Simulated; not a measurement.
# H_S in ZnS (F-43m), charge +2, part 2 of 2

Wanted: the geometry of H_S at charge +2 in ZnS (F-43m), and the states that it brings. We take a cell of 54 host atoms with 1 S taken out and 1 H put in.

Plane-wave PAW DFT, r2SCAN; relaxation and single points of a defect supercell at fixed charge in a uniform background.

So far: Set-up; Relaxing the atoms, r2SCAN.

### 3. Single point on the relaxed structure

Level of this step: plane-wave PAW DFT, r2SCAN; single point of a charged defect supercell on the structure relaxed with r2SCAN; PAW set soft_1.

The relaxed structure is kept and the sampling changed to a 2×2×2 shifted mesh. This run also reports how far each state near the gap is spread, and the spin density at the nuclei.

The sampling is now a 2×2×2 shifted mesh.

Contents of qp2_M1.point/input.yaml:

```yaml
crystal:
  checkpoint: "../qp2_M1.relax.run"
  host: checkpoint
total_charge: 2
basis:
  ecutwfc: 500
  xc_grid: 2
hamiltonian:
  xc: r2scan
  pseudopotentials: { kind: paw, paw: { folder: soft_1 } }
kpoints:
  mp_grid: { grid: [2, 2, 2], shift: [0.5, 0.5, 0.5] }
magnetization:
  spin_polarized: true
  initial_magnetization: 1
  spin_locking: { lock_magnetization: hard }
scf:
  occupations: { method: fermi_dirac, width: 0.01 }
  max_iter: 80
output:
  forces: true
  eigenvalues: true
  charged_corrections:
    epsilon: 6.09
    static_epsilon: 9.21
    defect_position: [0.25, 0.583333, 0.583333]
  eigenstates: { localisation: true }
  populations: true
  efg: {}
  band_densities: [{ bands: [v1, v1] }, { bands: [c1, c1] }]
  write_density: true
  write_potential: true
  volumetric_format: npy
  elf: true
checkpoint:
  read: "../qp2_M1.relax.run"
  write: "../qp2_M1.point.run"
  compress: false
  write_wavefunctions: false
  write_every: 100000
```

Started as:

```console
$ dft run input.yaml --threads 4 --pin off --max-ram 15073MiB --backend cpu --events-out ev --progress --plain --runs-dir out
```

Numbers of over 12 decimals in the logs are rounded to 6 here.

The program printed:

```text
[...]
crystal.checkpoint: the structure is that of <dir>, a `relax` run, at its step 14: its result, under r2scan at a charge of 2 e; 54 atoms read, 0 with a starting moment; crystal.structure_sha256 for this input is
[...]
Crystal: 54 atoms, lattice volume = 1057.178 Å³
Basis set: ecut = 500 eV, 26813 PW (Γ), exchange–correlation on 180×180×180 points (8 copies of the dense FFT grid, shifted against one another)
Bands: 294, of which v1, the nominal top of the filled ones, is band 240 counted from 1 (239 counted from 0)
Symmetry: 1 space group operations
[...]
k-points: 4 of 8 (time reversal used)
[...]
Stability of the state it starts from, as read at its close in the collinear treatment: not read, because the mixer in use, unlike msr1, does not test its closes by its own steps (another_mixer); its run was given moments
Starting moments: Σ|m| = 1 μB on 54 of 54 sites; this step starts from the density that it was given
[...]
SCF iter  13: F=-113422.057773 eV  HF=-113422.057773 eV  |F-HF|=4.54e-9  |Δ(HF+E_count)|=   1.15e-8  Δρ=4.58e-7 (↑4.52e-7 ↓4.58e-7)  dr2=7.70e-9  dr2_τ=2.49e-11  dr2_m=1.91e-10  M=1.000 μB ∫|m|=1.134 μB  ethr=6.60e-12  ⟨swp⟩=8.0  Hψ=15076  notcnv=0
SCF 1 converged in 13 iterations: F = -113422.057773 eV  dr2 = 7.70e-9
[...]
this state was not tested for a lower state beside it, because the mixer in use, unlike msr1, does not test its closes by its own steps (another_mixer; see scf.mixing.algorithm and scf.lower_state_search)
SCF converged after 13 iterations
Magnetization: 1.0000 μB (240.0000 up, 239.0000 down)
Absolute magnetization: 1.1397 μB (∫|ρ↑−ρ↓|, with the PAW one-centre terms)
[...]
Per-site moments (μB) at R_I (Å): [(0.00681683, 0.957855), (0.023047, 0.956504), (0.00514115, 0.955629), [... 51 left out ...]
Free energy (F): -113422.057773 eV
[...]
Internal energy: -113422.054819 eV  (E = F + TS)
E sigma→0 (E₀):  -113422.056296 eV
Entropy (-TS):   -0.002954 eV (-0.055 meV/atom)
Fermi energy:    5.198890 (↑ 6.826837, ↓ 5.146927) eV
[...]
--- Forces (eV/Å), atoms counted from 1 ---
  atom   1  Zn     0.03034277     0.03792002    -0.01876418
  atom   2  S     -0.03941070    -0.04100692     0.02318500
  [... 1 atom left out ...]
  atom   4  S     -0.02302209    -0.05260152     0.01064516
  [... 5 atoms left out ...]
  atom  10  H     -0.00067685    -0.00044552    -0.04569081
  [... 6 atoms left out ...]
  atom  17  Zn    -0.02926285     0.04341559     0.00558897
  [... 4 atoms left out ...]
  atom  22  S     -0.03451569     0.00199096     0.01393140
  [... 6 atoms left out ...]
  atom  29  Zn     0.04416082    -0.02623404     0.00610302
  [... 3 atoms left out ...]
  atom  33  Zn    -0.04042573    -0.03547384     0.04302505
  [... 1 atom left out ...]
  atom  35  Zn     0.02792784     0.02893602    -0.00627481
  [... 10 atoms left out ...]
  atom  46  S     -0.04498348    -0.02928356     0.01232861
  [... 1 atom left out ...]
  atom  48  S     -0.01496201     0.01800811     0.00508992
  [... 3 atoms left out ...]
  atom  52  S      0.00195016    -0.03530514     0.01190565
  [... 2 atoms left out ...]
  max |Σ_I F_I| component: 4.21e-4 eV/Å
--- PAW observables at the nuclei: V_zz in 10²¹ V/m², potentials from the cell's mean, atoms counted from 1 ---
  [... 6 lines on atoms farther from the defect left out ...]
  atom   4  S  V_zz =    -1.207354   η = 0.1348   by run symmetry: allowed
            electrostatic potential = -1632.429206 V   contact ρ = 19865.872813 e/Å³   contact ρ_s (e/Å³): all electrons +0.058790, valence +0.051147
  [... 10 lines on atoms farther from the defect left out ...]
  atom  10  H  V_zz =    +0.666504   η = 0.2756   by run symmetry: allowed
[...]
atom  17  Zn V_zz =    +2.150024   η = 0.7447   by run symmetry: allowed
[...]
atom  22  S  V_zz =    +2.213728   η = 0.6472   by run symmetry: allowed
[...]
atom  29  Zn V_zz =    +2.152652   η = 0.7582   by run symmetry: allowed
[...]
atom  33  Zn V_zz =   +15.477083   η = 0.0064   by run symmetry: allowed
[...]
atom  35  Zn V_zz =   +15.448723   η = 0.0209   by run symmetry: allowed
[...]
atom  46  S  V_zz =    -1.202107   η = 0.1336   by run symmetry: allowed
[...]
atom  48  S  V_zz =    +0.924140   η = 0.7309   by run symmetry: allowed
[...]
atom  52  S  V_zz =    +2.214805   η = 0.6462   by run symmetry: allowed
[...]
--- Charged-cell corrections in eV (Makov–Payne, q = +2.000 e, ε = 6.090 of the electrons, 9.210 with the ions) ---
[...]
E_corr1          = +1.340772  (monopole, q²α_M/2εL)
  F Makov-Payne    = n/a  (the rows are of the electrons' constant alone; dft place-levels tells what screens the charge)
[...]
--- Band table (eV; the first three rows and the last of 8) ---
[...]
[... further k-points left out ...]
--- Löwdin populations: 54 sites ---
  site symbol       q [e]    m [muB]
     0     Zn     10.6649     0.0014
     1      S      7.0967     0.0357
  [... 1 atom left out ...]
     3      S      7.0979     0.0367
  [... 5 atoms left out ...]
     9      H      1.5861     0.0009
  [... 6 atoms left out ...]
    16     Zn     10.6778     0.0003
  [... 4 atoms left out ...]
    21      S      7.0833     0.0370
  [... 6 atoms left out ...]
    28     Zn     10.6778     0.0003
  [... 3 atoms left out ...]
    32     Zn     10.7013     0.0002
  [... 1 atom left out ...]
    34     Zn     10.7001     0.0002
  [... 10 atoms left out ...]
    45      S      7.0980     0.0364
  [... 1 atom left out ...]
    47      S      7.1005     0.0298
  [... 3 atoms left out ...]
    51      S      7.0834     0.0368
  [... 2 atoms left out ...]
  spilling = 0.010234 (of n_electrons = 479.000000)
--- Band densities, each state counted as filled ---
  window                                       electrons  max residual (eV)  cut levels
  bands: [v1, v1]                    1.000000 + 1.000000             1.2e-4           0
  bands: [c1, c1]                    1.000000 + 1.000000             4.7e-4           0
```

Run time: 7.7 min. Hardware: 4 threads of Arm Neoverse V2, shared host; peak memory 8 GiB; 29 min of CPU time.

Under r2SCAN at a 2×2×2 shifted mesh the largest force component on this structure is 0.08 eV/Å.

States next to the filling edge at the first k-point, on the run's own zero (eigenstates.tsv). The participation number counts the atoms that a state is spread over, of 54; bands count from 0.

| spin | band | energy (eV) | occupation | participation | largest share on | share |
| --- | --- | --- | --- | --- | --- | --- |
| down | 232 | 4.681 | 1.00 | 31.0 | S44 | 0.07 |
| down | 233 | 4.695 | 1.00 | 29.1 | S40 | 0.08 |
| down | 234 | 4.744 | 1.00 | 35.7 | S22 | 0.05 |
| down | 235 | 4.843 | 1.00 | 39.7 | S38 | 0.05 |
| down | 236 | 4.881 | 1.00 | 38.0 | S48 | 0.05 |
| down | 237 | 4.924 | 1.00 | 39.9 | S22 | 0.04 |
| down | 238 | 5.284 | 0.00 | 36.3 | S42 | 0.05 |
| down | 239 | 5.317 | 0.00 | 36.9 | S42 | 0.05 |
| down | 240 | 8.522 | 0.00 | 43.9 | Zn35 | 0.07 |
| down | 241 | 9.000 | 0.00 | 16.9 | Zn35 | 0.18 |
| down | 242 | 9.126 | 0.00 | 9.4 | Zn17 | 0.19 |
| up | 234 | 4.691 | 1.00 | 36.2 | S22 | 0.05 |
| up | 235 | 4.822 | 1.00 | 39.8 | S38 | 0.05 |
| up | 236 | 4.835 | 1.00 | 38.1 | S48 | 0.05 |
| up | 237 | 4.869 | 1.00 | 40.8 | S22 | 0.04 |
| up | 238 | 5.232 | 1.00 | 36.6 | S42 | 0.05 |
| up | 239 | 5.251 | 1.00 | 37.5 | S42 | 0.04 |
| up | 240 | 8.512 | 0.00 | 43.9 | Zn35 | 0.07 |
| up | 241 | 8.995 | 0.00 | 16.9 | Zn35 | 0.18 |
| up | 242 | 9.114 | 0.00 | 9.4 | Zn17 | 0.19 |
| up | 243 | 9.263 | 0.00 | 29.6 | Zn35 | 0.11 |
| up | 244 | 9.377 | 0.00 | 30.3 | Zn33 | 0.11 |

Löwdin populations of the atoms near the centre, and their excess over far atoms of the same element, which can also hold differences between inequivalent host sites (the log counts sites from 0):

| atom | distance from the centre (Å) | electrons | excess |
| --- | --- | --- | --- |
| H10 | 0.67 | 1.586 | - |
| Zn17 | 2.14 | 10.678 | 0.009 |
| Zn29 | 2.15 | 10.678 | 0.009 |
| Zn33 | 2.82 | 10.701 | 0.033 |
| Zn35 | 2.83 | 10.700 | 0.032 |
| S52 | 3.68 | 7.083 | -0.008 |
| S22 | 3.69 | 7.083 | -0.008 |
| S46 | 3.79 | 7.098 | 0.007 |

The atoms' spheres hold 0.76 of the 1 μB, none over 0.04 μB.

Isotropic hyperfine couplings from the contact spin densities (Fermi contact term with core polarisation, no dipolar part), the largest:

| atom | isotope | distance from the centre (Å) | contact spin density (e/Å³) | A (MHz) |
| --- | --- | --- | --- | --- |
| Zn43 | 67Zn | 6.99 | -0.209 | -8.7 |
| Zn1 | 67Zn | 6.99 | -0.209 | -8.7 |
| Zn39 | 67Zn | 7.00 | -0.199 | -8.3 |
| Zn37 | 67Zn | 6.98 | -0.194 | -8.1 |
| Zn11 | 67Zn | 4.54 | -0.188 | -7.8 |
| Zn9 | 67Zn | 6.98 | -0.171 | -7.1 |
| Zn7 | 67Zn | 4.53 | -0.170 | -7.1 |
| Zn47 | 67Zn | 4.44 | -0.166 | -6.9 |
| Zn5 | 67Zn | 4.43 | -0.166 | -6.9 |
| Zn45 | 67Zn | 4.45 | -0.159 | -6.6 |

Spin density in the ac plane at fractional y = 0.583, through the centre, with atoms of S and H within 0.45 Å of it.

Ten even steps from '_' (-0.29 × 1e-3 e/Å³) to '@' (7.91 × 1e-3 e/Å³), each cell a mean:
```
________..++**--..____________::##@@**::____________..--==--..__
________..--++::__....________..--++::..::..__________::::..____
..__________..__..++==::__________....==##++..__________::--==--
--..____________..====::..__________::++%%**::..________..--****
::..______________......______________..::::..____________..::::
________________________________________________________________
________________________________..__________________....________
__....________________________..--==::..____________::====::____
______________________________..==**++::____________::##%%++..__
________________________________..::..______________..::--..____
::__________________________________..--==::____________..--****
++::________________________________::++##++::__________..--%%@@
--..__________________________________..::::..____________..::--
________________________________________________________________
..__________________________________________________....________
....____..::--..______________..::::..______..____..--====..____
________..++**==..____________..--==--..__________..--%%%%==..__
________..--++::__::..__________......______________..----......
::__________......++++::____________..::::..____________..--****
==..____________..==++--..__________..::==::..__________..--%%@@
::..______________......________________....______________..::--
________________________________________________________________
..____________________________......____________________________
....____..::::..______________::====::______________..::::..____
```
Columns run along a (11.4 Å), rows up along c (11.4 Å). Atoms in or near the plane, at fractional coordinates: S at (0.25, 0.25), H at (0.21, 0.62), S at (0.25, 0.92), S at (0.59, 0.25), S at (0.59, 0.58), S at (0.58, 0.92), S at (0.92, 0.25), S at (0.92, 0.58), S at (0.92, 0.92).

Electrostatic potential energy in the ac plane at fractional y = 0.583, through the centre, with atoms of S and H within 0.45 Å of it. With pseudopotentials it is smooth inside the atoms' cores, unlike the true potential.

Ten even steps from '0' (-36 eV) to '9' (11 eV), each cell a mean:
```
87788610268877884113787678730148
89999611116899985011279999830103
69999951003899998300058999972000
79999997435899999863368999998533
89999999988899999998889999999988
67899999998889999999888999999987
22589999998777899999855789999985
20158999999888888778864578877887
74358889999999985113787788731147
88888878999999995011179999830103
69999999999999998400048999972000
79999999999999999863258999998533
89999999999999999998889999999988
88999999999999999999888999999988
45899999998899999999865799999986
54688877898778998778864589877887
87788611268877885113787788730158
89999601116888885011179999820104
79999851003899998400048999972001
79999997435899999863258999998534
89999999888999999998889999999988
88999999988899999999888999999988
45899999986468999999865789999986
54688877887447888788864578877887
```
Columns run along a (11.4 Å; values clipped at the 3rd and 97th percentile), rows up along c (11.4 Å). Atoms in or near the plane, at fractional coordinates: S at (0.25, 0.25), H at (0.21, 0.62), S at (0.25, 0.92), S at (0.59, 0.25), S at (0.59, 0.58), S at (0.58, 0.92), S at (0.92, 0.25), S at (0.92, 0.58), S at (0.92, 0.92).

ELF in the ac plane at fractional y = 0.583, through the centre, with atoms of S and H within 0.45 Å of it. It is the smooth field of the valence electrons, not physical close to the nuclei.

Ten even steps from '_' (0.01) to '@' (1.00), each cell a mean:
```
--....::**%%##++##%%++::....--##%%**++####==......==%%%%****%%**
##--....++%%**....++%%++::..::**%%==__::####==....--##%%--__--%%
%%**::__::**##++::--####==....==####--..==%%**--....++##**::::**
%%**--____::**##%%%%%%##++..____--**##%%%%%%##==..__..==##%%%%%%
**++--______::++**##**++--..______::==**##**++--________--++****
........______..::--::::......______............__________......
____....::--::______..........--====--............::======::....
..____..--##%%++..____......::**######**--........--########++::
::......--%%@@@@##::____....--##%%**++####==......==%%%%****%%**
##--....--%%@@@@@@##..____..==##%%++__..**%%++....--##%%--__--%%
%%**::....**@@@@@@%%--______::++####==..==%%##--....==##**::::**
%%**--..__..==++**==..________..==**%%%%%%%%##==..__..==##%%%%%%
**++::____________________________::==**####++--..______::++**##
::....______..______________......__....::::::..__________....::
........--++++==--..........--++++==--............::======::....
......::++########++::......==########**--........==########++::
::....::**%%##++##%%++::....--##%%##**####==......==%%%%++**%%**
##--....++%%**....++%%++::..::++%%++__..**%%==....--##%%::__--%%
%%++::__::**##==::--####==....--####--..==%%##--....++##**::::**
%%**--____::**##%%%%%%##++..__..--**##%%%%%%##==..__..==##%%%%%%
**++::______..==**##****--..______::==**####**--..____..--++****
::....________....::::......________....::::::..__________....::
........--======::..........::--====--::..........::======::....
......::++########==........--**######**--........--########++::
```
Columns run along a (11.4 Å), rows up along c (11.4 Å). Atoms in or near the plane, at fractional coordinates: S at (0.25, 0.25), H at (0.21, 0.62), S at (0.25, 0.92), S at (0.59, 0.25), S at (0.59, 0.58), S at (0.58, 0.92), S at (0.92, 0.25), S at (0.92, 0.58), S at (0.92, 0.92).

From the caveats of place-levels on the r2SCAN run of this state at a 2×2×2 shifted mesh, each cut to its opening words:

- charge +2 (1 μB): it parts from the run at its places by a charge that spreads by about 2.9 Å along one vector (1.6 Å or more is wide), by its potential at epsilon 6.09, taken [...]
- charge +2 (1 μB): a band-filling correction moves a carrier to the host's band edge, which changes its energy by -0.552 eV
- charge +2 (1 μB): its moments are held at its close (magnetization.spin_locking), by a field of 0.052 eV a Bohr magneton, and its energy and levels are of the state that this [...]
- charge +2 (1 μB): flagged: stability check not made

### 4. Results

```
charge                                                                 : +2
total moment                                                           : 1.00 μB, locked in the input
energy gained in the first finished relaxation of this state as set up : 1.04 eV, from the randomly displaced start
largest displacement from the ideal sites                              : 0.66 Å
neighbours of H10                                                      : Zn 1.80, Zn 1.80, Zn 3.25, Zn 3.27, S 3.35, S 3.35, S 3.35, S 3.35 Å
move of H10 off its site                                               : 0.66 Å
states at the filling edge                                             : filled in part
```

What this shows: At charge +2 the cell relaxes by 1.04 eV from its start (a figure that depends in part on that start) in its first finished relaxation; after the last one (r2SCAN) atoms stand up to 0.66 Å from the ideal sites. place-levels (r2SCAN) holds charge +2 at 1 μB, and puts (+2/+1) at 0.00 eV (with band filling) above the valence top, with a gap of 2.70 eV. The energy fell by 1.037 eV from the randomly displaced start; against the sites as typed, H10 ends farthest off, by 0.66 Å, once the mean shift is taken out. H10 ends 0.67 Å from where it was put, so the defect's name tells the start alone. Against a neutral run at the same places, place-levels reads the difference in charge as wide (2.90 Å where it is widest against the cell, wide from 1.62 Å); the carrier so read can be that of either run. Under r2SCAN at a 2×2×2 shifted mesh, some levels at the filling edge are filled in part, under a smearing of 0.01 eV. Under r2SCAN at a 2×2×2 shifted mesh, the place-levels run that reads this state adds a band-filling term of -0.55 eV, which it does where it finds carriers beyond a band edge of the host. Under r2SCAN the spin or a carrier reads as spread out; as far as it is, those hyperfine couplings shrink as the cell grows and aren't those of a centre alone. Keep in mind: r2SCAN makes the gap too small and tends to spread out bound carriers.

[Logs are printed without paths, hosts, clocks, repeated set-up lines and the standing remarks that a program may print on its own settings, such as how far it seeks lower states.]

[Hosts, paths, dates, database ids (printed as entryN), source tags and the programs' standing remarks are cut or masked in the printed files.]

[A defect's name tells the site on which it was built; relaxed atoms can leave that site.]

[For some hosts the program warned that the k-mesh of the response run may be too coarse for force constants and the static dielectric constant; such warnings are not shown here.]
